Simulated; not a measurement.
# Screening in NaNbO3 (Lueshite), part 2 of 2

How strongly does NaNbO3 (Lueshite) screen? Routes: perturbation theory, a sum over states and the RPA step of G0W0.

Linear response on LDA, plane waves, PAW. Known limits of the many-body steps: not at the basis limit; no spin-orbit coupling; coarse k mesh.

So far. Step 2 (Response to a homogeneous field): One over ε∞ averages 0.17, under the quarter of exact exchange in PBE0, which by this rule of thumb may open the gap too far. Step 3 (Independent-particle spectrum): The sum gives ε∞ = 6.20 without local fields.

The database entry behind the starting cell is an old determination (1925), so it need not match the best structure at ambient conditions.

**3. Independent-particle spectrum (continued)**

Level of this step: independent-particle optics on LDA, plane waves, PAW.

The ε₂, xx=yy=zz has structure finer than the step of the table below, so its rows give means over 0.5 eV, whole bins alone (the curve runs from 0 to 25 eV). Peaks (eV: height): 5.50: 7.64, 8.90: 4.76, 12.20: 3.38.

Independent particles, no local fields, Gaussian width 0.2 eV. The ε₂, xx=yy=zz by photon energy; means over each step:

```tsv
photon energy (eV)	ε₂, xx=yy=zz
1.5	0
2.0	0.0179
2.5	1.64
3.0	4.33
3.5	5.27
4.0	6.35
4.5	6.85
5.0	7.01
5.5	7.16
6.0	3.32
6.5	1.47
7.0	2.01
7.5	3.12
8.0	3.41
8.5	4.30
9.0	4.42
9.5	3.18
10.0	2.64
10.5	2.37
11.0	2.28
11.5	2.00
12.0	2.74
12.5	2.47
13.0	1.57
13.5	1.24
14.0	1.18
14.5	1.29
15.0	1.78
15.5	1.85
16.0	1.28
16.5	1.26
17.0	1.11
17.5	0.867
18.0	1.17
18.5	1.15
19.0	1.19
19.5	1.32
20.0	1.57
20.5	1.26
21.0	1.05
21.5	0.721
22.0	0.711
22.5	0.683
23.0	0.656
23.5	0.748
24.0	0.629
24.5	0.650
```

The loss function, xx=yy=zz has structure finer than the step of the table below, so its rows give means over 1 eV, whole bins alone (the curve runs from 0 to 25 eV). Peaks (eV: height): 6.4: 0.555, 11.5: 0.461, 13.4: 0.777, 17.2: 1.03, 21.4: 1.38, 23.7: 1.01.

Independent particles, no local fields, Gaussian width 0.2 eV. Loss function, xx=yy=zz against photon energy; means over each step:

```tsv
photon energy (eV)	loss function, xx=yy=zz
1	0
2	0.00176
3	0.0450
4	0.0807
5	0.118
6	0.323
7	0.215
8	0.184
9	0.231
10	0.370
11	0.419
12	0.347
13	0.631
14	0.657
15	0.449
16	0.690
17	0.797
18	0.595
19	0.588
20	0.608
21	1.000
22	1.09
23	0.906
24	0.922
```

Independent particles, no local fields, Gaussian width 0.2 eV. The ε₁, xx=yy=zz by photon energy:

photon energy (eV), ε₁, xx=yy=zz and a bar from the least value:
```
        0        6.1 #######################
        1        6.4 #######################
        2        7.6 ###########################
        3        8.6 ##############################
        4        6.2 #######################
        5        3.1 #############
        6       -1.3 
        7        3.3 ##############
        8        2.7 ############
        9        0.6 ######
       10        0.3 #####
       11        0.6 ######
       12        1.3 ########
       13       -0.1 ###
       14        0.6 ######
       15        1.1 #######
       16        0.3 #####
       17        0.2 #####
       18        0.8 ######
       19        0.9 ######
       20        0.6 ######
       21        0.1 ####
       22        0.4 #####
       23        0.6 ######
       24        0.5 #####
       25        0.6 ######
```

**4. RPA screening from the G0W0 run**

Now the one-shot GW correction: screening in the RPA, then the self-energy of the levels asked for.

This step: G0W0 on LDA, plane waves, PAW.

Input file input.yaml:

```yaml
crystal:
  lattice:
    - [3.906, 0.0, 0.0]
    - [0.0, 3.906, 0.0]
    - [0.0, 0.0, 3.906]
  atoms:
    - { symbol: Na, position: [0.0, 0.0, 0.0] }
    - { symbol: Nb, position: [0.5, 0.5, 0.5] }
    - { symbol: O, position: [0.5, 0.5, 0.0] }
    - { symbol: O, position: [0.0, 0.5, 0.5] }
    - { symbol: O, position: [0.5, 0.0, 0.5] }
kpoints:
  mp_grid: { grid: [4, 4, 4] }
hamiltonian:
  xc: lda
  pseudopotentials: { kind: paw, paw: { folder: "./paw" } }
scf:
  occupations: { method: fixed }
gw:
  n_empty_bands: 472
  ecut_chi: 230.0
  qp_bands: [v2, c2]
  qp_kpoints: band_edges
  screening: { model: contour_deformation }
```

Command:

```sh
dft run input.yaml --threads 3 --pin off --max-ram 92160MiB --backend cuda --events-out ev --progress --plain --runs-dir out --devices 1 --max-vram 13GiB
```

Numbers of over 12 decimals in the logs are rounded to 6 here.

The log of the run:

```text
[...]
GPUs: using 1 of 1 available (devices: 1).
[...]
GPU FFT provider: cuFFT
GPU libraries: cuBLAS 13.8.2, cuFFT 12.4.0, cuSOLVER 12.3.4
Crystal: 5 atoms, lattice volume = 59.593 Å³
Basis set: ecut = 420 eV, 1189 PW (Γ)
Bands: 25, of which v1, the nominal top of the filled ones, is band 20 counted from 1 (19 counted from 0)
Symmetry: 48 space group operations
[...]
k-points: 10 of 64
[...]
1    22     10.6263   -14.4575    -5.0352   -20.3951  0.7436    11.5462    11.5288  root
[...]
9    19      7.4041   -26.0674     4.3610   -21.2481  0.7092     6.9412     6.9458  root
     9    20      7.4041   -26.0674     4.3610   -21.2481  0.7092     6.9412     6.9458  root
     9    21     13.2404   -14.5867    -6.7592   -22.3024  0.6886    14.2243    14.1970  root
     9    22     13.2404   -14.5867    -6.7592   -22.3024  0.6886    14.2243    14.1970  root
[key lines of the parts left out:]
SCF converged after 8 iterations
Free energy (F): -7580.142423 eV
Fermi energy:    7.404101 eV
```

Elapsed: 26 s, on 1 × NVIDIA H100 80GB HBM3 (shared by 6 runs) with 3 threads of AMD EPYC 7R13 (Zen 3), shared host; peak memory 1.5 GiB; 12 s of CPU time.

This step gave:

```yaml
bands_summed: 492
rpa_eps_infinity_on_this_mesh_eigenvalues: 6.772, 6.772, 6.772
plane_waves_in_the_screening_matrix: 461
g0w0_gap_on_the_mesh: 3.034 eV
k_of_the_valence_top: -0.5, -0.5, -0.5
k_of_the_conduction_bottom: 0, 0, 0
starting_gap_on_the_mesh: 1.656 eV
least_direct_g0w0_gap_on_the_computed_points: 3.839 eV
```

The gap on the mesh goes from 1.66 eV to 3.03 eV, a correction of +1.38 eV. Between the two edge states, bare exchange in place of the xc potential would open the gap by 10.88 eV, and correlation takes back 9.50 eV.

Mean over the mesh in bins of 0.25 1/Å. Table of static inverse dielectric function, diagonal by length of q+G:

```tsv
length of q+G (Å⁻¹)	static inverse dielectric function, diagonal
0.51	0.251
0.74	0.317
0.94	0.367
1.25	0.457
1.49	0.521
1.75	0.588
2.02	0.648
2.25	0.689
2.51	0.734
2.77	0.771
3.00	0.798
3.26	0.825
3.51	0.847
3.75	0.864
4.01	0.881
4.26	0.895
4.52	0.907
4.76	0.918
5.00	0.927
5.25	0.936
5.50	0.943
5.76	0.951
6.01	0.957
6.26	0.963
6.52	0.968
6.75	0.972
6.99	0.976
7.24	0.980
7.49	0.983
7.70	0.985
```

**5. The values together**

Times are wall times on 1 × NVIDIA H100 80GB HBM3 (shared by 6 runs) with 3 threads of AMD EPYC 7R13 (Zen 3), shared host, good to a factor of about two.

```tsv
method	mesh	ε∞, low	middle	high	mean	time
perturbation theory (local fields and xc kernel)	6×6×6 (response on 512 points)	6.02	6.02	6.02	6.02	40 s
sum over states (no local fields)	6×6×6	6.20	6.20	6.20	6.20	22 s
RPA with local fields, on the GW mesh	4×4×4	6.77	6.77	6.77	6.77	26 s
```

**6. Results**

```json
{"perturbation theory (local fields and xc kernel)": "6.02, 6.02, 6.02", "sum over states (no local fields)": "6.20, 6.20, 6.20", "RPA with local fields, on the GW mesh": "6.77, 6.77, 6.77"}
```

Mean Born effective charge: Na1 1.13, Nb2 9.38, O3 -3.50 e. Distinct peaks of the ε₂, xx=yy=zz stand at 5.5, 8.9 and 12.2 eV; the one at 5.5 eV is strongest. The most distinct maxima of the loss function, xx=yy=zz lie at 6.4, 13.4, 17.2, 21.4 and 23.7 eV, the highest at 21.4 eV. The sum without local fields gives 6.20 in the mean against 6.02 by perturbation theory; local fields lower ε∞ and the xc kernel gives part of it back, though the sum also carries the error of its own mesh. The RPA values on the 4×4×4 mesh average 1.13 times those of perturbation theory (means 6.77 and 6.02). Without the xc kernel RPA should lie a little lower; it lies higher here. Perturbation theory sums its response on a denser mesh of its own, so the coarser sum of the GW run is the likely cause. LDA usually puts the gap too low, which tends to raise ε∞. Ions are clamped, so the lattice part of the static constant is not in these numbers.

[Paths, hosts, dates, memory and timing lines, banners, echoed tables and standing remarks are left out of the program output.]

[Logs are printed without paths, hosts, clocks, repeated set-up lines and the standing remarks that a program may print on its own settings, such as how far it seeks lower states.]

[Runs of the session that timed out or met a known fault of the program may be left out.]

[Cells called generated may have been cut or substituted from an entry of the Crystallography Open Database or the Materials Project.]

[Hosts, paths, dates, database ids (printed as entryN), source tags and the programs' standing remarks are cut or masked in the printed files.]
